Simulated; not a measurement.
## BaTiO3 (Barioperovskite, Amm2): optical mode 10 B1 against strain, fitted and tested on a withheld row

System: BaTiO3 (Barioperovskite, Amm2), 3 O, 1 Ti and 1 Ba in the cell. From the study “BaTiO3 (Barioperovskite, Amm2): modes against biaxial strain in the (001) plane, that of a and b”.

Method: DFT LDA, scalar-relativistic, plane waves, PAW; PAW set soft_1. Settings shared by all rows: cutoff 420 eV. These are harmonic frequencies at zero temperature: anharmonic shifts, linewidths and thermal expansion are left out. Spin-orbit coupling is left out, which can matter for the heavy elements here. The PAW files were made for PBE; the program adapts parts of them to the functional of the run, but their partial waves stay those of PBE, an approximation that was not tested in this session. Only the zone centre was solved, so an instability at another wavevector cannot show here.

Without the LO-TO term; optical modes are counted from below at rest and tracked from member to member by their patterns, and modes that stay within 0.3 cm⁻¹ of each other stand once; labels, where given, are those at rest; the 10 lowest of 12 levels; imaginary frequencies occur in the series; the edges not held and the atoms are relaxed in each cell.

Results; the value marked ? is withheld:

| strain (%) | optical mode 10 B1 (cm⁻¹) |
| --- | --- |
| -4 | 573.6 |
| -3 | 545.2 |
| -2 | 520.5 |
| -1 | 499.4 |
| 0 | ? |
| 1 | 466.1 |
| 2 | 452.9 |
| 3 | 441.5 |
| 4 | 431.4 |

Fit the rows given and predict the optical mode 10 B1 at strain = 0 %.

**Law.** A mode that keeps its pattern shifts smoothly with strain, linearly at first; a cubic holds the slope and its change. In symbols, ω = c0 + c1 x + c2 x² + c3 x³, x in %, with optical mode 10 B1 in cm⁻¹.

**Fit.** Least squares on 8 rows gives c0 = 481.444, c1 = -16.615, c2 = 1.3174 and c3 = -0.072727.

| strain (%) | computed | fit | computed − fit |
| --- | --- | --- | --- |
| -4 | 573.6 | 573.64 | -0.04 |
| -3 | 545.2 | 545.11 | 0.09 |
| -2 | 520.5 | 520.53 | -0.03 |
| -1 | 499.4 | 499.45 | -0.05 |
| 1 | 466.1 | 466.07 | 0.03 |
| 2 | 452.9 | 452.90 | 0.00 |
| 3 | 441.5 | 441.49 | 0.01 |
| 4 | 431.4 | 431.41 | -0.01 |

At zero strain the mode shifts by -16.6 cm⁻¹, or -3.45 %, for each percent of strain.

**Prediction.** At strain = 0 % the law predicts 481.44 cm⁻¹. The computed value is 481.4 cm⁻¹, within one unit of its last digit of the prediction. The row lies between fitted rows, so this is an interpolation. The miss is of the size of the rounding of the printed values.

Wall times in the study that this comes from, which may hold more runs than are used here (LDA, BaTiO3, 5 atoms, cutoff 420 eV), all on 8 threads of Arm Neoverse N1, shared host:

| run | k-mesh | runs | wall time |
| --- | --- | --- | --- |
| cell relaxation | 6×6×6 | 1 | 19 s |
| cell relaxation | 8×8×8 | 10 | 27 to 49 s each |
| DFPT phonons | 8×8×8 | 9 | 3.4 to 3.7 min each |

[Hosts, paths, dates, database ids (printed as entryN), source tags and the programs' standing remarks are cut or masked in the printed files.]
